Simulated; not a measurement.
# Tc of MoP (P-6m2) from its phonons

Aim: the phonon-mediated transition temperature of MoP (P-6m2) at ambient pressure, over a range of μ*. The cell shown first is a relaxed one, from steps not shown here.

Method: DFT PBE, scalar-relativistic, plane waves, PAW; PAW set soft_1.

**1. The cell after earlier relaxation steps**

It takes space group P-6m2 (No. 187, hexagonal). Conventional cell: a = 3.241 Å, b = 3.241 Å, c = 3.194 Å, α = 90.00°, β = 90.00°, γ = 120.00°. Nearest to Mo lie 6 P at 2.46 Å. Nearest to P lie 6 Mo at 2.46 Å. Farther neighbours are not listed.

**2. Electron–phonon run: q 6×6×4, k 12×12×12, scattering 24×24×16**

The run that gives the couplings also evaluates McMillan's and Allen and Dynes's formulas and, where asked, the Eliashberg equations, over a range of μ*.

The input, input.yaml:

```yaml
crystal:
  lattice:
    - [3.2412405761, 0.0, 0.0]
    - [-1.620620288, 2.8069966787, 0.0]
    - [0.0, 0.0, 3.1943006622]
  atoms:
    - { symbol: Mo, position: [0.0, 0.0, 0.0] }
    - { symbol: P, position: [0.3333333333, 0.6666666667, 0.5] }
kpoints:
  mp_grid: { grid: [12, 12, 12] }
hamiltonian:
  xc: pbe
  pseudopotentials: { kind: paw, paw: { folder: soft_1 } }
scf:
  occupations: { method: methfessel_paxton, width: 0.2 }
output:
  eigenvalues: true
phonons:
  method: dfpt
  qmesh: [6, 6, 4]
  temperatures: { t_max: 1000, t_step: 50 }
  qpath:
    path:
      - [[0.0, 0.0, 0.0], [0.5, 0.0, 0.0], [0.33333333, 0.33333333, 0.0], [0.0, 0.0, 0.0], [0.0, 0.0, 0.5], [0.5, 0.0, 0.5], [0.33333333, 0.33333333, 0.5], [0.0, 0.0, 0.5]]
      - [[0.5, 0.0, 0.5], [0.5, 0.0, 0.0]]
    npoints: 6
  electrical_resistivity:
    mesh: [24, 24, 16]
    temperatures: [20.0, 50.0, 80.0, 100.0, 150.0, 200.0, 273.0, 300.0, 400.0, 500.0, 600.0, 800.0]
  superconductivity: { mesh: [24, 24, 16] }
```

The run is started by

```bash
$ dft run input.yaml --threads 16 --pin off --max-ram 92160MiB --backend cuda --events-out ev --progress --plain --runs-dir out --max-vram 78GiB
```

Numbers of over 12 decimals in the logs are rounded to 6 here.

Output:

```text
Engine: dft, aarch64-unknown-linux-gnu
Pseudopotentials: kind: paw
Pseudopotential: Mo, paw, valence charge 14, recommended cutoff 420 eV (normal), soft_1/Mo.paw
Pseudopotential: P, paw, valence charge 5, recommended cutoff 420 eV (normal), soft_1/P.paw
Functional definition: PBE
  parameter kappa = 0.804
  parameter beta = 0.066725
  exchange = pbe_x(kappa = kappa, mu = beta*pi^2/3)
  correlation = pbe_c(beta = beta)
[...]
Crystal: 2 atoms, lattice volume = 29.062 Å³
Basis set: ecut = 420 eV, 575 PW (Γ), exchange–correlation on 48×48×48 points (8 copies of the dense FFT grid, shifted against one another)
Bands: 14, of which v1, the nominal top of the filled ones, is band 10 counted from 1 (9 counted from 0)
Symmetry: 12 space group operations
k-points: 133 of 1728 (time reversal used)
Non-local potential: Mo, projectors of the file, l = 0: 3, l = 1: 2, l = 2: 2, l = 3: 1
Non-local potential: P, projectors of the file, l = 0: 2, l = 1: 2, l = 2: 1
PAW form: soft (Blöchl's): semilocal exchange-correlation on the pseudo side does not see the compensation charge
PAW one-centre angular grid: Mo, 590 points (default); XC on 64 Gauss nodes
PAW one-centre angular grid: P, 110 points (default); XC on 64 Gauss nodes
Initial density: superposition of atomic densities (chi_scale 0.1, normalization cell, long waves kept (reshape's long-wave potential 0.00 eV rms))
Initial wavefunctions: pseudopotential atomic-orbital guess
[...]
Functional: x = pbe(κ = 0.804, μ = 0.219515), c = pbe(β = 0.066725)
SCF iter   1: F=—  HF=-5714.072865 eV  |F-HF|=—  |Δ(HF+E_count)|=         —  Δρ=9.53e-2  dr2=3.87e0  ethr=3.10e-3  ⟨swp⟩=5.1  Hψ=11115  notcnv=0
preconditioner: auto → none  [metal: Δε(μ)=0.074 eV  Ē_g=9.179 eV  σ=0.200 eV  W_gap=0.31  n_scr=8 (ndim 8)  ℏωp=22.8 eV  f_vac=0.000  D(μ)=1.07/eV (n_scr^D=8)  sad-step TF]
SCF iter   2: F=—  HF=-5713.532043 eV  |F-HF|=—  |Δ(HF+E_count)|=   5.41e-1  S|Δr|=    0.00e0  Δρ=6.45e-2  dr2=1.82e0  ethr=3.10e-3  ⟨swp⟩=2.1  Hψ=3567  notcnv=0
[...]
SCF iter   9: F=-5713.098564 eV  HF=-5713.098564 eV  |F-HF|=9.09e-13  |Δ(HF+E_count)|=  9.00e-11  S|Δr|=    0.00e0  Δρ=7.86e-8  dr2=1.14e-12  ethr=1.00e-12  ⟨swp⟩=6.3  Hψ=8904  notcnv=0
SCF 1 converged in 9 iterations: F = -5713.098564 eV  dr2 = 1.14e-12
  greatest PAW one-centre occupation: 0.999 electrons in one spin orbital (limit 2), on the Mo atom at site 0 (counted from 0), in its partial waves of l = 0
phonons: the bands overlap, so this run is a metal and interpolates without the dipole-dipole term. If the crystal is really an insulator or semiconductor, its LO-TO splitting is missing
[...]
NSCF: frozen V_eff on 133 k-points, pencils in batches of 32, up to order 56
[...]
NSCF: frozen V_eff on 133 k-points
[...]
DFPT response loops at q = (0, 0, 0) (fractional): preconditioner auto → Kerker (q_TF=auto, 2.542 Å⁻¹) (partly filled bands, converged f_vac=0.000); β = 1.00, the filter's whole step (`scf.mixing.beta` (0.50) is not read by the response loops under this deck's `scf.mixing.preconditioner`; to damp them name `kerker` or `kerker_dos`, under which they read `scf.mixing.beta`, and type it under 1.00, their step now; both keys bind the ground state too); Anderson in place of MSR1; while a model of the screening serves, it and β = 1 on shorter waves in the place of filter and β
[...]
NSCF: frozen V_eff on 133 k-points
[...]
DFPT response loops at q = (0, 0, 0.25) (fractional): mixed as the last ones told, above
[...]
DFPT response loops at q = (0, 0, -0.5) (fractional): mixed as the last ones told, above
[...]
DFPT response loops at q = (0, 0.166667, 0) (fractional): mixed as the last ones told, above
[...]
DFPT response loops at q = (0, 0.166667, 0.25) (fractional): mixed as the last ones told, above
[...]
DFPT response loops at q = (0, 0.166667, -0.5) (fractional): mixed as the last ones told, above
[...]
DFPT response loops at q = (0, 0.333333, 0) (fractional): mixed as the last ones told, above
[...]
DFPT response loops at q = (0, 0.333333, 0.25) (fractional): mixed as the last ones told, above
[...]
DFPT response loops at q = (0, 0.333333, -0.5) (fractional): mixed as the last ones told, above
[...]
SCF 2 converged in 9 iterations: F = -5713.098564 eV  dr2 = 1.14e-12
[...]
SCF converged after 9 iterations
[...]
Hall coefficient in a weak field at 50 K (a third of the trace): -1.220e-10 m³/C (as a tensor it moves by 28.9 % between the two finest meshes); by each state's relaxation time: -1.513e-10 m³/C; by a constant relaxation time: -4.147e-11 m³/C
  mean free path at 80 K (of a tensor a third of its trace): 171 nm by what each carries, 137 by the Fermi surface alone
  Hall coefficient in a weak field at 80 K (a third of the trace): -1.762e-10 m³/C (as a tensor it moves by 12.1 % between the two finest meshes); by each state's relaxation time: -1.781e-10 m³/C; by a constant relaxation time: -4.160e-11 m³/C
  mean free path at 100 K (of a tensor a third of its trace): 88.0 nm by what each carries, 73.1 by the Fermi surface alone
  Hall coefficient in a weak field at 100 K (a third of the trace): -1.512e-10 m³/C (as a tensor it moves by 8.2 % between the two finest meshes); by each state's relaxation time: -1.440e-10 m³/C; by a constant relaxation time: -4.166e-11 m³/C
  mean free path at 150 K (of a tensor a third of its trace): 33.0 nm by what each carries, 29.7 by the Fermi surface alone
  Hall coefficient in a weak field at 150 K (a third of the trace): -9.181e-11 m³/C (as a tensor it moves by 5.2 % between the two finest meshes); by each state's relaxation time: -8.161e-11 m³/C; by a constant relaxation time: -4.180e-11 m³/C
  mean free path at 200 K (of a tensor a third of its trace): 19.3 nm by what each carries, 18.0 by the Fermi surface alone
  Hall coefficient in a weak field at 200 K (a third of the trace): -6.678e-11 m³/C (as a tensor it moves by 4.6 % between the two finest meshes); by each state's relaxation time: -5.725e-11 m³/C; by a constant relaxation time: -4.194e-11 m³/C
  mean free path at 273 K (of a tensor a third of its trace): 12.0 nm by what each carries, 11.5 by the Fermi surface alone
  Hall coefficient in a weak field at 273 K (a third of the trace): -5.385e-11 m³/C (as a tensor it moves by 4.4 % between the two finest meshes); by each state's relaxation time: -4.488e-11 m³/C; by a constant relaxation time: -4.214e-11 m³/C
  mean free path at 300 K (of a tensor a third of its trace): 10.6 nm by what each carries, 10.2 by the Fermi surface alone
  Hall coefficient in a weak field at 300 K (a third of the trace): -5.174e-11 m³/C (as a tensor it moves by 4.3 % between the two finest meshes); by each state's relaxation time: -4.287e-11 m³/C; by a constant relaxation time: -4.222e-11 m³/C
  mean free path at 400 K (of a tensor a third of its trace): 7.45 nm by what each carries, 7.21 by the Fermi surface alone
  Hall coefficient in a weak field at 400 K (a third of the trace): -4.845e-11 m³/C (as a tensor it moves by 4.1 % between the two finest meshes); by each state's relaxation time: -3.974e-11 m³/C; by a constant relaxation time: -4.255e-11 m³/C
  mean free path at 500 K (of a tensor a third of its trace): 5.79 nm by what each carries, 5.61 by the Fermi surface alone
  Hall coefficient in a weak field at 500 K (a third of the trace): -4.825e-11 m³/C (as a tensor it moves by 3.7 % between the two finest meshes); by each state's relaxation time: -3.951e-11 m³/C; by a constant relaxation time: -4.294e-11 m³/C
  mean free path at 600 K (of a tensor a third of its trace): 4.76 nm by what each carries, 4.60 by the Fermi surface alone
  Hall coefficient in a weak field at 600 K (a third of the trace): -4.933e-11 m³/C (as a tensor it moves by 3.4 % between the two finest meshes); by each state's relaxation time: -4.047e-11 m³/C; by a constant relaxation time: -4.342e-11 m³/C
  mean free path at 800 K (of a tensor a third of its trace): 3.53 nm by what each carries, 3.39 by the Fermi surface alone
  Hall coefficient in a weak field at 800 K (a third of the trace): -5.332e-11 m³/C (as a tensor it moves by 2.7 % between the two finest meshes); by each state's relaxation time: -4.409e-11 m³/C; by a constant relaxation time: -4.465e-11 m³/C
  the resistivity times a path that all electrons share, by the Fermi surface of the deck's mesh alone (a third of the trace): 1.154e-15 Ω·m²
  not converged in the mesh (λ; λ_tr; the resistivity at 20 K by 16.03 %; the resistivity at 50 K by 17.35 %; the resistivity at 80 K by 27.43 %; the resistivity at 100 K by 28.80 %; the resistivity at 150 K by 27.97 %; the resistivity at 200 K by 26.65 %; the resistivity at 273 K by 25.57 %; the resistivity at 300 K by 25.34 %; the resistivity at 400 K by 24.82 %; the resistivity at 500 K by 24.44 %; the resistivity [...]
  vibrations of 144 cells: unjudged by the run; compare a larger repeat
  the changes of the potential over all sites missed a rigid shift's by 0.00 % (the site terms' by 0.04 %)
  at the force constants' own smearing the fine mesh and the k-points of their solves give squared frequencies that differ by 6.8 % of the larger at the most, at (0.3333, 0.3333, -0.5)
--- Superconductivity: potentials and phonons of a 6×6×4 supercell ---
           mesh         λ    ħω_log (meV)  μ* declared at (meV)
       24×24×16    0.2663          27.884               32.796
        12×12×8    0.2553          27.685               32.429
          6×6×4    0.2039          28.587               33.402
  λ by the species' shares of the modes' patterns: Mo 0.1653, P 0.1010
  with the Fermi level up to 53.7 meV (the hardest mode) off, states and modes as they are: density of states 0.3779 to 0.4250 /eV of one spin and cell, λ 0.2598 to 0.2751
  transition temperature on the deck's mesh (K), isotropic and anisotropic, restricted to the Fermi surface (FSR) and over the full bandwidth (FBW), and the last with the density of states resolved in a narrower window:
        μ*   McMillan   Allen–Dynes      iso. FSR      iso. FBW    aniso. FSR    aniso. FBW  narrow window
      0.08      0.134         0.135         0.124         0.124         0.273         0.273          0.273
      0.10      0.041         0.041    none_found    none_found         0.128         0.128          0.128
      0.12      0.008         0.008    none_found    none_found    none_found    none_found     none_found
      0.13      0.003         0.003    none_found    none_found    none_found    none_found     none_found
      0.14      0.001         0.001    none_found    none_found    none_found    none_found     none_found
      0.16      0.000         0.000    none_found    none_found    none_found    none_found     none_found
      0.20      0.000         0.000    none_found    none_found    none_found    none_found     none_found
  none_found: no transition down to 0.1 K
  isotope coefficients −∂ln Tc/∂ln M under μ* = 0.13, the force constants as they are, of the isotropic transitions restricted to the Fermi surface and over the full bandwidth: Mo - and -, P - and -
  gaps at the Fermi level over the full bandwidth under μ* = 0.1, 0.032 K: 0.001 to 0.029 meV
  not converged in the mesh (λ): between neighbouring meshes, the two finest first, λ moves by 4.14 % and 20.14 % and the anisotropic transition temperature over the full bandwidth at μ* = 0.13 by nothing (neither mesh has one) and nothing (neither mesh has one); converged means that the two finest part by at most 2.00 % and 5.00 %
  vibrations of 144 cells: unjudged by the run; compare a larger repeat
  the changes of the potential over all sites missed a rigid shift's by 0.00 % (the site terms' by 0.04 %)
  at the force constants' own smearing the fine mesh and the k-points of their solves give squared frequencies that differ by 6.8 % of the larger at the most, at (0.3333, 0.3333, -0.5)
```

The job ended after 76 s (1 × NVIDIA GB200 with 16 threads of Arm Neoverse V2, shared host; peak memory 8.3 GiB).

Reading the cycles: dr2 is the Hartree energy of the density residual (eV), the measure of convergence; HF is the Harris–Foulkes estimate of the energy, which meets the free energy F at convergence.

Numbers from this step:

```yaml
volume_per_atom: 14.53 Å³/atom
metallic_on_mesh: yes
gap_on_the_k_mesh: 0 eV
zero_point_energy: 0.1046 eV/cell
share_of_imaginary_modes_in_the_plain_interpolation_between_solved_wavevectors: 0
highest_frequency_solved_or_plainly_interpolated: 436.7 cm⁻¹
debye_temperature_second_moment: 555 K
resistivity_at_300_k: 11.3 μΩ cm, mean of the axes
coupling_constant_lambda: 0.2663
density_of_states_at_the_fermi_level: 0.4005 states/eV a spin and cell
log_mean_phonon_energy_omega_log: 27.88 meV
transport_coupling_constant_lambda_tr: 0.3072, 0.3072, 0.327 (xx, yy, zz)
drude_plasma_energy: 5.08, 5.08, 5.922 eV (xx, yy, zz)
resistivity_times_mean_free_path: 12.73, 12.73, 9.142 × 10⁻¹⁶ Ω m² (xx, yy, zz)
second_moment_phonon_energy_omega: 32.80 meV
coupling_lambda_by_branch: 0.0894, 0.0557, 0.0356, 0.0265, 0.0216, 0.0377 (branches by rank of frequency)
```

An empty cell: under 1 mK by a formula, or no transition down to the floor of the Eliashberg search. Transition temperatures:

```tsv
μ*	McMillan Tc (K)	Allen–Dynes Tc (K)	isotropic Fermi-surface Tc (K)	isotropic full bandwidth Tc (K)	anisotropic Fermi-surface Tc (K)	anisotropic full bandwidth Tc (K)	anisotropic narrow window Tc (K)
0.08	0.134	0.135	0.124	0.124	0.273	0.273	0.273
0.1	0.041	0.0414	-	-	0.128	0.128	0.128
0.12	0.00813	0.00819	-	-	-	-	-
0.13	0.00283	0.00285	-	-	-	-	-
0.14	-	-	-	-	-	-	-
0.16	-	-	-	-	-	-	-
0.2	-	-	-	-	-	-	-
```

**3. Coupling and resistivity: q 6×6×4, k 18×18×16, scattering 30×30×24**

The next rung changes the k mesh of the density and its response; the scattering mesh, which samples the Fermi surface.

input.yaml: that of step 2 with these lines changed.

```diff
@@ -9,3 +9,3 @@
 kpoints:
-  mp_grid: { grid: [12, 12, 12] }
+  mp_grid: { grid: [18, 18, 16] }
 hamiltonian:
@@ -27,4 +27,4 @@
   electrical_resistivity:
-    mesh: [24, 24, 16]
+    mesh: [30, 30, 24]
     temperatures: [20.0, 50.0, 80.0, 100.0, 150.0, 200.0, 273.0, 300.0, 400.0, 500.0, 600.0, 800.0]
-  superconductivity: { mesh: [24, 24, 16] }
+  superconductivity: { mesh: [30, 30, 24] }
```

Output:

```text
[...]
Crystal: 2 atoms, lattice volume = 29.062 Å³
Basis set: ecut = 420 eV, 575 PW (Γ), exchange–correlation on 48×48×48 points (8 copies of the dense FFT grid, shifted against one another)
Bands: 14, of which v1, the nominal top of the filled ones, is band 10 counted from 1 (9 counted from 0)
Symmetry: 12 space group operations
k-points: 333 of 5184 (time reversal used)
[...]
SCF iter   1: F=—  HF=-5714.075454 eV  |F-HF|=—  |Δ(HF+E_count)|=         —  Δρ=9.52e-2  dr2=3.86e0  ethr=3.10e-3  ⟨swp⟩=5.1  Hψ=27846  notcnv=0
[...]
SCF iter   2: F=—  HF=-5713.534987 eV  |F-HF|=—  |Δ(HF+E_count)|=   5.40e-1  S|Δr|=    0.00e0  Δρ=6.45e-2  dr2=1.82e0  ethr=3.10e-3  ⟨swp⟩=2.1  Hψ=8937  notcnv=0
[...]
SCF iter   9: F=-5713.101101 eV  HF=-5713.101101 eV  |F-HF|=0.00e0  |Δ(HF+E_count)|=  5.82e-11  S|Δr|=    0.00e0  Δρ=7.90e-8  dr2=1.41e-12  ethr=1.00e-12  ⟨swp⟩=5.9  Hψ=21706  notcnv=0
SCF 1 converged in 9 iterations: F = -5713.101101 eV  dr2 = 1.41e-12
[...]
NSCF: frozen V_eff on 333 k-points, pencils in batches of 32, up to order 56
[...]
NSCF: frozen V_eff on 333 k-points
[...]
SCF 2 converged in 9 iterations: F = -5713.101101 eV  dr2 = 1.35e-12
[...]
SCF converged after 9 iterations
[...]
not converged in the mesh (the resistivity at 20 K by 2.81 %; the resistivity at 50 K by 3.63 %; the resistivity at 80 K by 2.91 %; the resistivity at 100 K by 2.81 %; the resistivity at 150 K by 2.83 %; the resistivity at 200 K by 2.76 %; the resistivity at 273 K by 2.54 %; the resistivity at 300 K by 2.46 %; the resistivity at 400 K by 2.21 %; the resistivity at 500 K by 2.14 %; the resistivity at 600 K by 2.06 % [...]
  vibrations of 144 cells: unjudged by the run; compare a larger repeat
[...]
--- Superconductivity: potentials and phonons of a 6×6×4 supercell ---
           mesh         λ    ħω_log (meV)  μ* declared at (meV)
       30×30×24    0.2695          27.813               32.718
       15×15×12    0.2698          27.918               32.831
  λ by the species' shares of the modes' patterns: Mo 0.1677, P 0.1018
[...]
0.08      0.149         0.151         0.138         0.138         0.299         0.299          0.299
      0.10      0.047         0.048    none_found    none_found         0.143         0.143          0.143
      0.12      0.010         0.010    none_found    none_found    none_found    none_found     none_found
      0.13      0.004         0.004    none_found    none_found    none_found    none_found     none_found
      0.14      0.001         0.001    none_found    none_found    none_found    none_found     none_found
      0.16      0.000         0.000    none_found    none_found    none_found    none_found     none_found
      0.20      0.000         0.000    none_found    none_found    none_found    none_found     none_found
  none_found: no transition down to 0.1 K
[...]
converged in the mesh: between neighbouring meshes, the two finest first, λ moves by 0.12 % and the anisotropic transition temperature over the full bandwidth at μ* = 0.13 by nothing (neither mesh has one); converged means that the two finest part by at most 2.00 % and 5.00 %
  vibrations of 144 cells: unjudged by the run; compare a larger repeat
[...]
```

Run time: 1.8 min. Hardware: 1 × NVIDIA GB200 with 16 threads; peak memory 8.2 GiB.

This step gave:

```
zero-point energy                                 : 0.1049 eV/cell
highest frequency, solved or plainly interpolated : 431.5 cm⁻¹
Debye temperature (second moment)                 : 556 K
resistivity at 300 K                              : 11.37 μΩ cm, mean of the axes
coupling constant λ                               : 0.2695
density of states at the Fermi level              : 0.3983 states/eV a spin and cell
log mean phonon energy ħω_log                     : 27.81 meV
transport coupling constant λ_tr                  : 0.3085, 0.3085, 0.3325 (xx, yy, zz)
Drude plasma energy                               : 5.088, 5.088, 5.917 eV (xx, yy, zz)
resistivity times mean free path                  : 12.74, 12.74, 9.124 × 10⁻¹⁶ Ω m² (xx, yy, zz)
second-moment phonon energy ħω₂                   : 32.72 meV
coupling λ by branch                              : 0.0914, 0.0565, 0.0357, 0.0262, 0.0217, 0.0381 (branches by rank of frequency)
```

An empty cell: under 1 mK by a formula, or no transition down to the floor of the Eliashberg search. Transition temperatures:

```tsv
μ*	McMillan Tc (K)	Allen–Dynes Tc (K)	isotropic Fermi-surface Tc (K)	isotropic full bandwidth Tc (K)	anisotropic Fermi-surface Tc (K)	anisotropic full bandwidth Tc (K)	anisotropic narrow window Tc (K)
0.08	0.149	0.151	0.138	0.138	0.299	0.299	0.299
0.1	0.0474	0.0478	-	-	0.143	0.143	0.143
0.12	0.00997	0.0101	-	-	-	-	-
0.13	0.00363	0.00366	-	-	-	-	-
0.14	0.00106	0.00106	-	-	-	-	-
0.16	-	-	-	-	-	-	-
0.2	-	-	-	-	-	-	-
```

Between step 2 and this run (k-mesh 18×18×16 and scattering mesh 30×30×24) the value for the log mean phonon energy ħω_log moves from 27.9 meV to 27.8 meV.

(Part 1 of 2 ends here.)

[Logs are printed without paths, hosts, clocks, repeated set-up lines and the standing remarks that a program may print on its own settings, such as how far it seeks lower states.]

[Hosts, paths, dates, database ids (printed as entryN), source tags and the programs' standing remarks are cut or masked in the printed files.]
